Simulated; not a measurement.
# Ba2FeMoO6: which magnetic order is lowest, part 2 of 2

Aim: find out whether Ba2FeMoO6 carries moments, and which collinear order costs least.

Plane-wave spin-polarised DFT; first run at PBE with U = 4.5 eV on Fe d and U = 2 eV on Mo d; each input names its own settings.

So far. Step 2 (Order 1, typed as ferro ++): The run ends ferromagnetic, with moments up to 3.44 μB; some typed moments fell under 0.15 μB.

## Step 3: Run 2 (ferri +−)

Level of this step: PBE with U = 4.5 eV on Fe d and U = 2 eV on Mo d; plane-wave spin-polarised DFT, collinear, PAW, self-consistent single point; PAW set soft_1.

Now an order with opposed moments, at the same cutoff and smearing.

To compare like with like, the orbital state of the lowest run so far is carried over.

input.yaml reads:

```yaml
crystal:
  lattice:
    - [0.0, 4.0345, 4.0345]
    - [4.0345, 0.0, 4.0345]
    - [4.0345, 4.0345, 0.0]
  atoms:
    - { symbol: Ba, position: [0.25, 0.25, 0.25] }
    - { symbol: Ba, position: [0.75, 0.75, 0.75] }
    - { symbol: Fe, position: [0.5, 0.5, 0.5], spin: 4.0 }
    - { symbol: Mo, position: [0.0, 0.0, 0.0], spin: -2.0 }
    - { symbol: O, position: [0.7568, 0.2432, 0.2432] }
    - { symbol: O, position: [0.2432, 0.7568, 0.2432] }
    - { symbol: O, position: [0.2432, 0.7568, 0.7568] }
    - { symbol: O, position: [0.7568, 0.2432, 0.7568] }
    - { symbol: O, position: [0.2432, 0.2432, 0.7568] }
    - { symbol: O, position: [0.7568, 0.7568, 0.2432] }
magnetization:
  spin_polarized: true
kpoints:
  mp_grid: { grid: [6, 6, 6] }
hamiltonian:
  xc: pbe
  hubbard:
    occupation_matrices:
      a2_more:
        matrix:
          - [0.9892, -0.0005, 0.0, -0.0003, 0.0]
          - [-0.0005, 0.9941, 0.0, -0.0008, 0.0]
          - [0.0, 0.0, 0.9911, 0.0, -0.0033]
          - [-0.0003, -0.0008, 0.0, 0.9888, 0.0]
          - [0.0, 0.0, -0.0033, 0.0, 0.9911]
      a2_less:
        matrix:
          - [0.1307, -0.004, 0.0, -0.0051, 0.0]
          - [-0.004, 0.0467, 0.0, -0.0069, 0.0]
          - [0.0, 0.0, 0.4858, 0.0, 0.4362]
          - [-0.0051, -0.0069, 0.0, 0.1249, 0.0]
          - [0.0, 0.0, 0.4362, 0.0, 0.4858]
      a3_more:
        matrix:
          - [0.4283, 0.0002, 0.0, 0.0006, 0.0]
          - [0.0002, 0.4006, 0.0, 0.0003, 0.0]
          - [0.0, 0.0, 0.4025, 0.0, 0.0001]
          - [0.0006, 0.0003, 0.0, 0.429, 0.0]
          - [0.0, 0.0, 0.0001, 0.0, 0.4025]
      a3_less:
        matrix:
          - [0.4035, -0.0001, 0.0, 0.0002, 0.0]
          - [-0.0001, 0.3903, 0.0, -0.0002, 0.0]
          - [0.0, 0.0, 0.4324, 0.0, 0.0183]
          - [0.0002, -0.0002, 0.0, 0.4037, 0.0]
          - [0.0, 0.0, 0.0183, 0.0, 0.4324]
    sites:
      - { site: 2, l: d, u_eff: 4.5, starting_ns: [{ spin: up, occupation_matrix: a2_more }, { spin: down, occupation_matrix: a2_less }] }
      - { site: 3, l: d, u_eff: 2.0, starting_ns: [{ spin: up, occupation_matrix: a3_less }, { spin: down, occupation_matrix: a3_more }] }
    projectors: ortho-atomic
  pseudopotentials: { kind: paw, paw: { folder: soft_1 } }
scf:
  occupations: { method: fermi_dirac, width: 0.05 }
  lower_state_search: "off"
checkpoint:
  write: ground.run
  compress: false
  write_wavefunctions: false
  write_every: 100000
```

The run is started by

```sh
> dft run input.yaml --threads 8 --pin off --max-ram 15360MiB --backend cpu --events-out ev --progress --plain --runs-dir out
```

Numbers of over 12 decimals in the logs are rounded to 6 here.

Log:

```text
Warning: crystal.symmetry: narrowed to the stabiliser of the occupation matrices — unitary ops 48 → 4; lowered by the specified shells (site 2, l: d), (site 3, l: d); largest admitted image defect 4.4e-16, smallest excluded 6.7e-5 — at a rounding scale rather than a splitting's, so precision (not physics) most likely lowered the group: (i) a fixed point transcribed at too few decimals — re-emit the block at full precision (to 7 decimals or more, rounded to nearest) from a symmetrised source (a converged report's `n_mat` / `n_mat_spinor`) (of a frozen-density pass: in the run whose state it reads); [rest of the remark cut]
[...]
Crystal: 10 atoms, lattice volume = 131.341 Å³
Basis set: ecut = 420 eV, 2637 PW (Γ)
Bands: 56, of which v1, the nominal top of the filled ones, is band 43 counted from 1 (42 counted from 0)
Symmetry: 4 space group operations
k-points: 68 of 216
[...]
Starting moments: Σ|m| = 6 μB on 2 of 10 sites
[...]
SCF iter   1: F=—  HF=-24752.876929 eV  |F-HF|=—  |Δ(HF+E_count)|=         —  Δρ=1.00e-1 (↑3.90e-2 ↓1.00e-1)  dr2=4.13e1  dr2_m=2.27e0  M=4.000 μB ∫|m|=4.149 μB  β_m=0.30  ethr=3.10e-3  ⟨swp⟩=8.1  Hψ=34536  notcnv=0  defer=275
[...]
SCF iter  16: F=-24744.473709 eV  HF=-24744.473709 eV  |F-HF|=1.82e-10  |Δ(HF+E_count)|=   2.86e-8  Δρ=1.90e-6 (↑1.90e-6 ↓1.03e-6)  dr2=6.03e-9  dr2_m=1.38e-9  M=4.000 μB ∫|m|=4.084 μB  ethr=1.16e-10  ⟨swp⟩=2.6  Hψ=14156  notcnv=0
SCF 1 converged in 16 iterations: F = -24744.473709 eV  dr2 = 6.03e-9
[...]
SCF converged after 16 iterations
Magnetization: 4.0000 μB (45.0000 up, 41.0000 down)
Absolute magnetization: 4.0912 μB (∫|ρ↑−ρ↓|, with the PAW one-centre terms)
[...]
Per-site moments (μB) at R_I (Å): [(-0.00119394, 1.177007), (-0.00119394, 1.177007), (3.439241, 0.854749), (0.012073, 0.809482), (0.036221, 0.809482), (0.031904, 0.809482), (0.036221, 0.809482), (0.031904, 0.809482), (0.036221, 0.809482), (0.036221, 0.809482)]
Free energy (F): -24744.473709 eV
[...]
Internal energy: -24744.473561 eV  (E = F + TS)
E sigma→0 (E₀):  -24744.473635 eV
Entropy (-TS):   -0.000148 eV (-0.015 meV/atom)
Fermi energy:    12.213764 eV
[...]
--- Specified on-site occupations, and those of the state reported ---
  electrons in the specified blocks: 10.3534 specified, 10.3533 found
  site 3 (l=d) ↑: largest change of an orbital's occupation 0.0481; electrons 2.0623 specified, 2.0630 found; spectral distance 0.0275
  site 3 (l=d) ↓: largest change of an orbital's occupation 0.0481; electrons 2.0629 specified, 2.0622 found; spectral distance 0.0275
[...]
Occupation matrices written to <dir>
```

The job ended after 17 s (8 threads of Arm Neoverse V1, shared host; peak memory 1.3 GiB).

Site moment by atom:

| atom | site moment (μB) |
| --- | --- |
| Ba1 | 0.00 |
| Ba2 | 0.00 |
| Fe3 | 3.44 |
| Mo4 | 0.01 |
| O5 | 0.04 |
| O6 | 0.03 |
| O7 | 0.04 |
| O8 | 0.03 |
| O9 | 0.04 |
| O10 | 0.04 |

The run ends ferromagnetic, with moments up to 3.44 μB; some typed moments fell under 0.15 μB.

## Step 4: Energies of the orders

Lowest of the starts tried; no proof of the ground state; magnetic atoms are those with over 0.25 μB in the lowest state with moments; «order kept» is no where a typed moment turned over or fell under 0.15 μB. Ranking, by row:

| typed order | final state | order kept | energy over the lowest (meV an atom) | energy (meV a magnetic atom) | largest moment (μB) | net moment (μB a cell) | atoms |
| --- | --- | --- | --- | --- | --- | --- | --- |
| ferro ++ | ferromagnetic | no | 0 | 0 | 3.439 | 4 | 10 |
| ferri +- | ferromagnetic | no | 0 | 0 | 3.439 | 4 | 10 |

## Step 5: Results

| Property | Result |
| --- | --- |
| lowest state found | ferromagnetic (typed ferro ++) |
| largest site moment in that state | 3.44 μB |
| net moment a cell in that state | 4 μB |

In words: Of the runs that finished, the ferromagnetic state from the start «ferro ++» lies lowest, with moments up to 3.44 μB. A coupling run on the lowest state with moments reads a negative rotation (-15 meV a cell at q = (0.00, 0.00, -0.50) of its cell, a point of a coarse mesh), so another order, collinear or not, may lie lower; for orders in the ranking the self-consistent energies outweigh this reading.

What this leaves open: Only 1 distinct end states were reached, which is no proof of the ground state: further patterns and wavevectors are not in the ranking. The cell is a database entry; whether it is the phase that this substance takes at low temperature was not checked, so the results belong to this structure alone.

[Logs and program files are shortened in this print: banners, set-up blocks, solver, clock and traceback lines can be left out without a mark of their own.]

[Logs are printed without paths, hosts, clocks, repeated set-up lines and the standing remarks that a program may print on its own settings, such as how far it seeks lower states.]

[Hosts, paths, dates, database ids (printed as entryN), source tags and the programs' standing remarks are cut or masked in the printed files.]

[Where a cell is said to come from a database of computed structures, the database is the Materials Project.]
